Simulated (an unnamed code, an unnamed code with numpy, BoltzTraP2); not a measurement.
# CsH: electron mobility, acoustic against temperature, fitted and tested on a withheld row

The database entry behind the starting cell differs from later determinations by our own check (0.1 to 0.3 % short, probably kX units), so it need not match the best structure at ambient conditions.

System: CsH, 1 Cs and 1 H in the cell, space group Fm-3m. Cell as run: a = 4.509, b = 4.509, c = 4.509 Å, angles 60.0, 60.0, 60.0°, 2 atoms. From the study “CsH: polar coupling, polarons and model mobilities”.

Method: DFT PBEsol, scalar-relativistic, plane waves, PAW (unnamed code). Settings shared by all rows: cutoff 420 eV. The relaxation-time mobilities include in-scattering, computed again from the inputs after a first pass without it. The continuum model cannot tell whether a carrier traps itself on a few atoms, as holes do in many halides and oxides. Two models stand side by side: the polaron model dresses the carrier and counts polar modes alone, while the relaxation-time model keeps the bare mass and adds acoustic and impurity scattering, so their mobilities need not agree. Hellwarth's formula also reads low where kT is well under the phonon energy, by about 3kT/2ħω. These are closed-form models on parabolic, isotropic bands, good for trends.

Models at n = N_ionised = 1e16 cm^-3; no intervalley or optical deformation scattering.

The table, with one value held back:

```csv
temperature (K),"electron mobility, acoustic (cm²/Vs)"
100,21800
150,11900
200,7710
300,4200
400,2720
500,?
700,1180
```

What electron mobility, acoustic should the row at temperature = 500 K hold? Fit a suitable law to the other rows.

**Law.** Phonon-limited mobilities often follow a power of the temperature over a limited range, a straight line of ln μ against ln T. Only rows from 200 K up are used. In symbols, ln μ = c0 + c1 ln T, with electron mobility, acoustic in cm²/Vs.

**Fit.** Least squares on 4 rows: the means are 5.88617 for ln T and 8.0687 for ln μ; the sums about the means are Sxx = 0.832076 and Sxy = -1.24701. So c1 = Sxy/Sxx = -1.4987 and c0 = 8.0687 − c1 × 5.88617 = 16.89.

```csv
temperature (K),ln T,ln μ,computed,fit,computed − fit
200,5.2983,8.9503,7710,7703.6,6.4
300,5.7038,8.3428,4200,4195.3,4.7
400,5.9915,7.9084,2720,2725.9,-5.9
700,6.5511,7.0733,1180,1178.3,1.7
```

The exponent is c1 = -1.5, so μ goes as T^-1.5 over this range. This recovers the T^(−3/2) law that the deformation-potential formula has built in.

**Prediction.** At temperature = 500 K, ln T = 6.2146, the fit gives ln μ = 7.5762, so the law predicts 1951.2 cm²/Vs. The computed value is 1950 cm²/Vs, 1.2 below the prediction (0.1 % of it). The row lies between fitted rows, so this is an interpolation.

Measured cost of this study's runs, whether or not they are used above (PBEsol, CsH, 2 atoms), all on 2 threads of Intel Xeon Platinum 8375C at 2.90GHz (Ice Lake), shared host:

| program | run | k-mesh | cutoff | dense mesh | runs | wall time |
| --- | --- | --- | --- | --- | --- | --- |
| unnamed code | SCF | 6×6×6 | 420 eV | – | 1 | 0.52 s |
| unnamed code | SCF | 8×8×8 | 420 eV | – | 1 | 0.79 s |
| unnamed code | SCF, dense-mesh levels and bands, from a saved state | 8×8×8 | 420 eV | 18×18×18 | 1 | 2.4 s |
| unnamed code | SCF and states at listed k-points, from a saved state | 8×8×8 | 420 eV | – | 1 | 1.9 s |
| BoltzTraP2 | BoltzTraP2 interpolation and integration | – | – | 18×18×18 | 1 | 4.6 s |
| unnamed code | SCF and states at listed k-points | 6×6×6 | 420 eV | – | 6 | 0.66 to 0.96 s each |
| unnamed code | DFPT phonons | 8×8×8 | 420 eV | – | 1 | 12 s |

[Launcher and loader lines and one remark on files are left out of these logs.]

[Logs are printed without paths, hosts, clocks, repeated set-up lines and the standing remarks that a program may print on its own settings, such as how far it seeks lower states.]

[Hosts, paths, dates, database ids (printed as entryN), source tags and the programs' standing remarks are cut or masked in the printed files.]
